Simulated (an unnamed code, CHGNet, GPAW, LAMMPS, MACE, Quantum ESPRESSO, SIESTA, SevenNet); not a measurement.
## SIESTA runs on glassy 55SiO2-9Al2O3-9FeO-9MgO-14CaO-5Na2O (mol %) (63 atoms)

Aim: run glassy 55SiO2-9Al2O3-9FeO-9MgO-14CaO-5Na2O (mol %) (63 atoms) in SIESTA and see how near its forces come to a plane-wave reference.

Main program and level: SIESTA 5.4.2; the method is named at each step.

**1. The starting structure**

The cell holds 63 atoms: 12 Si, 4 Al, 2 Fe, 2 Mg, 3 Ca, 2 Na and 38 O. Its edges and angles: a = 9.297 Å, b = 9.297 Å, c = 9.297 Å, α = 90.0°, β = 90.0°, γ = 90.0°. 63 atoms (12 Si, 4 Al, 2 Fe, 2 Mg, 3 Ca, 2 Na, 38 O) placed at random at 2.67 g/cm³, melted at 3000 K for 20 ps at fixed volume with the Buckingham and Coulomb pair potential of Guillot and Sator (Geochim. Cosmochim. Acta 71, 1249 (2007)) with the boron terms of Wang et al. (J. Non-Cryst. Solids 498, 294 (2018)). Quenched from 3000 K to 300 K at 1000 K/ps and fixed volume, held 10 ps at zero pressure.

The yardstick, on the same geometry:

- method: Kohn-Sham DFT, PBE, SSSP efficiency 1.3.0 pseudopotentials, plane waves (Quantum ESPRESSO 7.5); sssp-pbe-1.3.0-efficiency, cutoffs 60/480 Ry, Γ point
- r.m.s. force component: 1.009 eV/Å
- longest force: 3.842 eV/Å
- pressure: 3.363 GPa
- gap (highest filled to lowest empty level): 0.4243 eV
- time: 6.5 min on 4 MPI ranks of Arm Neoverse V1, shared host
- CPU time: 26 min

**2. PBE, DZP, shift 0.01 Ry, mesh 500 Ry**

Method: Kohn-Sham DFT, PBE, PseudoDojo 0.4.1 norm-conserving pseudopotentials (converted to PSML), numerical atomic orbitals (DZP), diagonalisation.

The .psml files are PseudoDojo norm-conserving potentials that we converted to this format, checked against plane waves on the same files for H, C, O, Si, Ge and Ca alone.

input.fdf reads:

```
SystemLabel cell
NumberOfAtoms 63
NumberOfSpecies 7
%block ChemicalSpeciesLabel
  1 14 Si
  2 13 Al
  3 26 Fe
  4 12 Mg
  5 20 Ca
  6 11 Na
  7 8 O
%endblock ChemicalSpeciesLabel
LatticeConstant 1.0 Ang
%block LatticeVectors
  9.29724 0.00000 0.00000
  0.00000 9.29724 0.00000
  0.00000 0.00000 9.29724
%endblock LatticeVectors
PAO.BasisSize DZP
PAO.EnergyShift 0.01 Ry
XC.Functional GGA
XC.Authors PBE
MeshCutoff 500 Ry
%block kgrid_Monkhorst_Pack
  1 0 0 0.0
  0 1 0 0.0
  0 0 1 0.0
%endblock kgrid_Monkhorst_Pack
SolutionMethod diagon
OccupationFunction FD
ElectronicTemperature 580 K
SCF.Mixer.Method Pulay
SCF.Mixer.Weight 0.05
SCF.Mixer.History 8
SCF.Mix Hamiltonian
MaxSCFIterations 300
SCF.DM.Tolerance 1e-04
SCF.H.Tolerance 1.0e-3 eV
Spin polarized
%block DM.InitSpin
  17 -4.0
  18 -4.0
%endblock DM.InitSpin
WriteForces T
Write.HirshfeldPop T
Write.VoronoiPop T
Write.DM F
Write.H F
XML.Write F
AtomicCoordinatesFormat Fractional
%block AtomicCoordinatesAndAtomicSpecies
  0.98846 0.39398 0.71751 1
  0.13892 0.72327 0.91862 1
  0.54132 0.67251 0.20406 1
  0.40546 0.07208 0.10884 1
  0.13358 0.05431 0.94816 1
  0.52990 0.01056 0.59434 1
  0.06527 0.11943 0.65145 1
  0.83825 0.52873 0.49328 1
  0.04768 0.99547 0.28655 1
  0.25369 0.77503 0.22065 1
  0.29792 0.45910 0.85827 1
  0.80835 0.67332 0.93727 1
  0.56674 0.57523 0.69769 2
  0.30860 0.16753 0.42071 2
  0.76084 0.43251 0.19127 2
  0.75044 0.86375 0.39354 2
  0.77232 0.04557 0.10822 3
  0.36334 0.42871 0.24807 3
  0.56575 0.85938 0.91590 4
  0.50113 0.37225 0.56529 4
  0.62864 0.27588 0.88988 5
  0.27334 0.82452 0.60287 5
  0.84557 0.80909 0.67920 5
  0.07740 0.35078 0.18928 6
  0.77370 0.22364 0.45077 6
  0.37556 0.66419 0.26712 7
  0.86739 0.43853 0.34963 7
  0.16451 0.70356 0.09277 7
  0.69034 0.48297 0.57161 7
  0.59660 0.50852 0.22533 7
  0.13585 0.84917 0.32928 7
  0.14960 0.39361 0.78926 7
  0.76458 0.25931 0.12864 7
  0.23490 0.12633 0.61598 7
  0.82524 0.70170 0.45334 7
  0.69793 0.64676 0.80067 7
  0.97185 0.26040 0.59977 7
  0.01399 0.96298 0.58851 7
  0.51678 0.69875 0.03387 7
  0.03059 0.11750 0.82577 7
  0.44915 0.43390 0.76972 7
  0.87926 0.97001 0.31607 7
  0.16322 0.89475 0.88528 7
  0.80876 0.56818 0.06782 7
  0.62918 0.81366 0.26762 7
  0.98034 0.67017 0.87630 7
  0.25998 0.63446 0.83298 7
  0.33281 0.92008 0.16021 7
  0.28350 0.12778 0.98745 7
  0.41889 0.00604 0.46125 7
  0.48361 0.93301 0.74446 7
  0.86172 0.37929 0.82814 7
  0.56797 0.18486 0.63686 7
  0.68938 0.95166 0.54937 7
  0.97384 0.53116 0.60462 7
  0.34648 0.34650 0.44222 7
[... 3 atom lines left out ...]
  0.47257 0.67007 0.57678 7
  0.55115 0.04783 0.01882 7
  0.41753 0.18490 0.23502 7
  0.04479 0.02320 0.10531 7
%endblock AtomicCoordinatesAndAtomicSpecies
```

The run is started by

```sh
OMP_NUM_THREADS=1 mpirun -np 4 siesta < input.fdf > output.txt
```

What it wrote:

```text
Version         : 5.4.2
reinit: System Name:
reinit: System Label: cell
NOTE on units for spin output:
{S} is the spin magnetic moment, in units of the Bohr magneton,
assuming a g-factor for the electron spin of exactly 2.
The spin magnetic moment is then numerically equal to the charge inbalance,
in units of electrons, between the spin-up and -down channels.
initatom: Reading input for the pseudopotentials and atomic orbitals ----------
Species number:   1 Atomic number:   14 Label: Si
Species number:   2 Atomic number:   13 Label: Al
Species number:   3 Atomic number:   26 Label: Fe
Species number:   4 Atomic number:   12 Label: Mg
Species number:   5 Atomic number:   20 Label: Ca
Species number:   6 Atomic number:   11 Label: Na
Species number:   7 Atomic number:    8 Label: O
Ground state valence configuration (from tables):   3s02  3p02  3d00  4f00
Ground state valence configuration (from tables):   3s02  3p01  3d00  4f00
Ground state valence configuration (from tables):   4s02  4p00  3d06  4f00
Ground state valence configuration (from tables):   3s02  3p00  3d00  4f00
Ground state valence configuration (from tables):   4s02  4p00  3d00  4f00
Ground state valence configuration (from tables):   3s01  3p00  3d00  4f00
Ground state valence configuration (from tables):   2s02  2p04  3d00  4f00
---- Processing specs for species: Si
GGA--PBE XC_GGA_X_PBE--XC_GGA_C_PBE pb
---- Processing specs for species: Al
GGA--PBE XC_GGA_X_PBE--XC_GGA_C_PBE pb
---- Processing specs for species: Fe
GGA--PBE XC_GGA_X_PBE--XC_GGA_C_PBE pb
Semicore shell(s) with  8 electrons included in the valence for Fe
---- Processing specs for species: Mg
GGA--PBE XC_GGA_X_PBE--XC_GGA_C_PBE pb
Semicore shell(s) with  8 electrons included in the valence for Mg
---- Processing specs for species: Ca
GGA--PBE XC_GGA_X_PBE--XC_GGA_C_PBE pb
Semicore shell(s) with  8 electrons included in the valence for Ca
---- Processing specs for species: Na
GGA--PBE XC_GGA_X_PBE--XC_GGA_C_PBE pb
[... lines left out ...]
Total number of electrons:   388.000000
[... lines left out ...]
stepf: Fermi-Dirac step function
        iscf     Eharris(eV)        E_KS(eV)     FreeEng(eV)     dDmax    Ef(eV) dHmax(eV)
[... lines left out ...]
   scf:   13   -34133.112675   -34190.615147   -34190.765535  1.219910 -6.482740102.850340
[...]
scf:   66   -34475.693710   -34475.693703   -34475.707292  0.000708 -4.814955  0.000294
     spin moment: {S} , |S| = {        0.0        0.0   -8.00000 }    -8.00000
   scf:   67   -34475.693704   -34475.693703   -34475.707292  0.000067 -4.814956  0.000273
     spin moment: {S} , |S| = {        0.0        0.0   -8.00000 }    -8.00000
SCF Convergence by DM+H criterion
max |DM_out - DM_in|         :     0.0000669227
max |H_out - H_in|      (eV) :     0.0002726124
SCF cycle converged after 67 iterations
Using DM_out to compute the final energy and forces
siesta: E_KS(eV) =           -34475.6937
siesta: E_KS - E_eggbox =    -34475.6937
siesta: Atomic forces (eV/Ang):
     1   -0.670152   -0.186775    1.182400
     2    0.450006    0.921471    2.351816
     3    2.026726    2.795774   -2.487095
[...]
62   -0.232669    1.517341    1.304010
    63   -0.958991    0.289055   -0.768382
----------------------------------------
   Tot   -0.011239    0.056610   -0.051944
----------------------------------------
   Max    2.922488
   Res    1.119672    sqrt( Sum f_i^2 / 3N )
----------------------------------------
   Max    2.922488    constrained
Stress tensor Voigt[x,y,z,yz,xz,xy] (kbar):      -55.01      -61.19      -51.37      -15.60       -2.82        2.74
(Free)E + p*V (eV/cell)   -34447.6907
Target enthalpy (eV/cell)   -34475.7073
siesta: Program's energy decomposition (eV):
siesta: Ebs     =     -7597.169419
siesta: Eions   =     49565.279237
siesta: Ena     =      6912.164679
siesta: Ekin    =     19987.500133
siesta: Enl     =     -4492.613287
siesta: DEna    =        62.926266
siesta: DUscf   =        27.665486
siesta: Ex      =     -6928.853884
siesta: Ec      =      -479.203858
siesta: Exc     =     -7408.057743
siesta: Eharris =    -34475.693704
siesta: Etot    =    -34475.693703
siesta: FreeEng =    -34475.707292
siesta: Final energy (eV):
siesta:  Band Struct. =   -7597.169419
siesta:       Kinetic =   19987.500133
siesta:       Hartree =   12254.971279
siesta:         Exch. =   -6928.853884
siesta:         Corr. =    -479.203858
siesta:   Exch.-corr. =   -7408.057743
siesta:  Ion-electron =  -43915.481927
siesta:       Ion-ion =  -15394.625446
siesta:         Total =  -34475.693703
siesta:         Fermi =      -4.814956
siesta: Stress tensor (static) (eV/Ang**3):
siesta:    -0.034332    0.001708   -0.001757
siesta:     0.001709   -0.038191   -0.009740
siesta:    -0.001758   -0.009740   -0.032063
siesta: Cell volume =        803.641075 Ang**3
siesta: Pressure (static):
siesta:                Solid            Molecule  Units
siesta:           0.00037970          0.00019781  Ry/Bohr**3
siesta:           0.03486211          0.01816197  eV/Ang**3
siesta:          55.85525782         29.09867746  kBar
    Orbital volume contribution        =          29.629621 eV
    (Free)E + p_basis*V_orbitals       =      -34446.077671 eV
    (Free)Eharris+ p_basis*V_orbitals  =      -34446.077671 eV
Hirshfeld Atomic Populations:
Atom #   charge [q] valence [e]      Sz [e]  Species
     1     0.332561    3.667439   -0.000262  Si
     2     0.434022    3.565978   -0.000500  Si
     3     0.355201    3.644799   -0.009534  Si
[...]
13     0.304540    2.695460   -0.000318  Al
    14     0.286778    2.713222   -0.015916  Al
    15     0.326717    2.673283   -0.019285  Al
[...]
17     0.527184   15.472816   -3.608165  Fe
    18     0.480285   15.519715   -3.567977  Fe
    19     0.412669    9.587331   -0.005373  Mg
    20     0.445240    9.554760   -0.008475  Mg
    21     0.549258    9.450742   -0.007700  Ca
    22     0.503307    9.496693    0.000012  Ca
    23     0.468837    9.531163   -0.000153  Ca
    24     0.303285    8.696715   -0.013214  Na
    25     0.257432    8.742568    0.000268  Na
    26    -0.159280    6.159280   -0.039219  O
    27    -0.244238    6.244238   -0.001607  O
    28    -0.220308    6.220308    0.000888  O
[...]
-------------------------------------------
 Total     0.000002               -8.000000
Voronoi Atomic Populations:
Atom #   charge [q] valence [e]      Sz [e]  Species
[...]
11     0.503792    3.496208   -0.009580  Si
    12     0.468265    3.531735   -0.003754  Si
[...]
15     0.384204    2.615796   -0.012570  Al
    16     0.407615    2.592385    0.001583  Al
    17     0.580063   15.419937   -3.642205  Fe
    18     0.515358   15.484642   -3.606045  Fe
    19     0.481884    9.518116    0.000287  Mg
    20     0.523352    9.476648   -0.002461  Mg
    21     0.505643    9.494357    0.001496  Ca
    22     0.454109    9.545891    0.000005  Ca
    23     0.405078    9.594922   -0.000091  Ca
    24     0.338364    8.661636   -0.008223  Na
    25     0.281788    8.718212    0.002689  Na
[...]
62    -0.316762    6.316762   -0.046351  O
    63    -0.262090    6.262090   -0.027033  O
-------------------------------------------
 Total     0.000002               -8.000000
```

Banners, paths, timers and routine set-up lines are dropped from the logs unmarked, and long logs keep their key lines alone; longer cuts are marked.

Numbers from this run, and their distance from the reference:

```yaml
r_m_s_force_component: 1.12 eV/Å
r_m_s_difference_of_force_components: 235.7 meV/Å
longest_difference_of_force_vectors: 794.5 meV/Å
force_difference_over_r_m_s_force: 23.37 %
slope_of_forces_against_the_reference_s: 1.089
correlation_of_force_components: 0.9809
spacing_of_highest_filled_and_lowest_empty_level: 0.35 eV
gap_difference: -0.0743 eV
pressure: 5.585 GPa
pressure_difference: 2.222 GPa
```

Length of the force difference by element (eV/Å):

```
element  atoms  mean  most
     Al      4  0.31  0.38
     Ca      3  0.65  0.79
     Fe      2  0.24  0.30
     Mg      2  0.26  0.33
     Na      2  0.11  0.13
      O     38  0.40  0.63
     Si     12  0.33  0.59
```

Levels nearest the highest filled one (eV from it): -1.29, -1.28, -1.20, -1.17, -1.11, -1.06, -0.97, -0.96, -0.81, -0.81, -0.17, 0.00, 0.35, 0.75, 0.84, 0.94, 0.99, 1.02, 1.18, 1.78, 1.85, 2.04, 3.24, 3.58.

The surroundings of O60, whose charge lies farthest from its element's mean, nearest first, numbered as they follow in the input and with coordinates relative to it.

```
atom      x      y      z  distance (Å)  Hirshfeld charge (e)     Fx     Fy  Fz (eV/Å)
 O60   0.00   0.00   0.00          0.00                 -0.44  -0.91  -0.31      -0.17
Al13   0.88  -0.88   1.12          1.68                  0.30  -0.23   2.54      -0.42
Ca22  -1.85   1.44   0.24          2.36                  0.50   0.17   0.61       0.12
 O29   2.02  -1.74  -0.05          2.67                 -0.22  -1.54  -1.93       0.52
Mg20   0.27  -2.77  -0.11          2.78                  0.45  -0.63  -1.55      -0.89
 O41  -0.22  -2.20   1.79          2.84                 -0.19   1.53  -0.44       0.04
 O51   0.10   2.44   1.56          2.90                 -0.32  -0.57  -0.45      -0.60
 O36   2.10  -0.22   2.08          2.96                 -0.22   1.28   0.81       1.31
 O26  -0.90  -0.05  -2.88          3.02                 -0.16  -1.13  -1.51       2.66
 O47  -1.98  -0.33   2.38          3.11                 -0.19   0.57   0.88      -1.28
 Si6   0.53   3.17   0.16          3.21                  0.32   0.50   2.36       1.97
 O54   2.02   2.62  -0.25          3.31                 -0.25   1.24  -0.23      -0.87
 O50  -0.50   3.12  -1.07          3.34                 -0.26  -0.45  -0.49      -0.67
```

Forces lie 23 % from the reference's; the SCF took 67 steps.

**3. revPBE, PBE potentials, DZP, shift 0.01 Ry, mesh 500 Ry**

Method: Kohn-Sham DFT, revPBE, PseudoDojo 0.4.1 norm-conserving pseudopotentials (converted to PSML), numerical atomic orbitals (DZP), diagonalisation.

Changes to input.fdf since step 2:

```diff
@@ -21,3 +21,3 @@
 XC.Functional GGA
-XC.Authors PBE
+XC.Authors revPBE
 MeshCutoff 500 Ry
```

What it wrote:

```text
Version         : 5.4.2
reinit: System Name:
reinit: System Label: cell
NOTE on units for spin output:
{S} is the spin magnetic moment, in units of the Bohr magneton,
assuming a g-factor for the electron spin of exactly 2.
The spin magnetic moment is then numerically equal to the charge inbalance,
in units of electrons, between the spin-up and -down channels.
initatom: Reading input for the pseudopotentials and atomic orbitals ----------
Species number:   1 Atomic number:   14 Label: Si
Species number:   2 Atomic number:   13 Label: Al
[... lines left out ...]
SCF Convergence by DM+H criterion
[... lines left out ...]
SCF cycle converged after 72 iterations
[... lines left out ...]
   Max    2.970131
[... lines left out ...]
   Max    2.970131    constrained
Stress tensor Voigt[x,y,z,yz,xz,xy] (kbar):      -70.82      -77.87      -68.22      -15.30       -3.16        2.99
[... lines left out ...]
siesta: FreeEng =    -34494.772134
[... lines left out ...]
siesta:         Fermi =      -4.663689
[... lines left out ...]
siesta:          72.30390033         44.47151294  kBar
[... lines left out ...]
    21     0.555616    9.444384   -0.008249  Ca
    22     0.505911    9.494089   -0.000086  Ca
    23     0.469217    9.530783   -0.000226  Ca
    24     0.306243    8.693757   -0.014615  Na
    25     0.258608    8.741392   -0.000140  Na
    26    -0.158604    6.158604   -0.037920  O
    27    -0.245403    6.245403   -0.001633  O
    28    -0.220424    6.220424    0.000680  O
[...]
-------------------------------------------
 Total    -0.000010               -7.999998
Voronoi Atomic Populations:
Atom #   charge [q] valence [e]      Sz [e]  Species
[...]
11     0.504851    3.495149   -0.009610  Si
    12     0.469997    3.530003   -0.003728  Si
[...]
15     0.386875    2.613125   -0.012631  Al
    16     0.410844    2.589156    0.001548  Al
    17     0.589053   15.410947   -3.652819  Fe
    18     0.517928   15.482072   -3.611995  Fe
    19     0.477684    9.522316    0.000301  Mg
    20     0.519225    9.480775   -0.002385  Mg
    21     0.504928    9.495072    0.001241  Ca
    22     0.451010    9.548990   -0.000030  Ca
    23     0.400422    9.599578   -0.000115  Ca
    24     0.339248    8.660752   -0.009527  Na
    25     0.280962    8.719038    0.002360  Na
[...]
62    -0.316647    6.316647   -0.044573  O
    63    -0.263443    6.263443   -0.026005  O
-------------------------------------------
 Total    -0.000010               -7.999998
```

Compared with the plane-wave run:

| Item | Value |
| --- | --- |
| r.m.s. force component | 1.122 eV/Å |
| r.m.s. difference of force components | 237.1 meV/Å |
| longest difference of force vectors | 827.9 meV/Å |
| force difference over r.m.s. force | 23.51 % |
| slope of forces against the reference's | 1.091 |
| correlation of force components | 0.9808 |
| gap (highest filled to lowest empty level) | 0.3734 eV |
| gap difference | -0.0509 eV |
| pressure | 7.23 GPa |
| pressure difference | 3.867 GPa |

Against the first run (23 %), the force difference from the reference is 24 %; the model has changed, so this is no error of the program alone.

(Continued in part 2 of 2.)

[Also dropped from logs without a mark: logging warnings of Python, and SIESTA's first energy breakdown and zero terms.]

[Logs are printed without paths, hosts, clocks, repeated set-up lines and the standing remarks that a program may print on its own settings, such as how far it seeks lower states.]

[Hosts, paths, dates, database ids (printed as entryN), source tags and the programs' standing remarks are cut or masked in the printed files.]
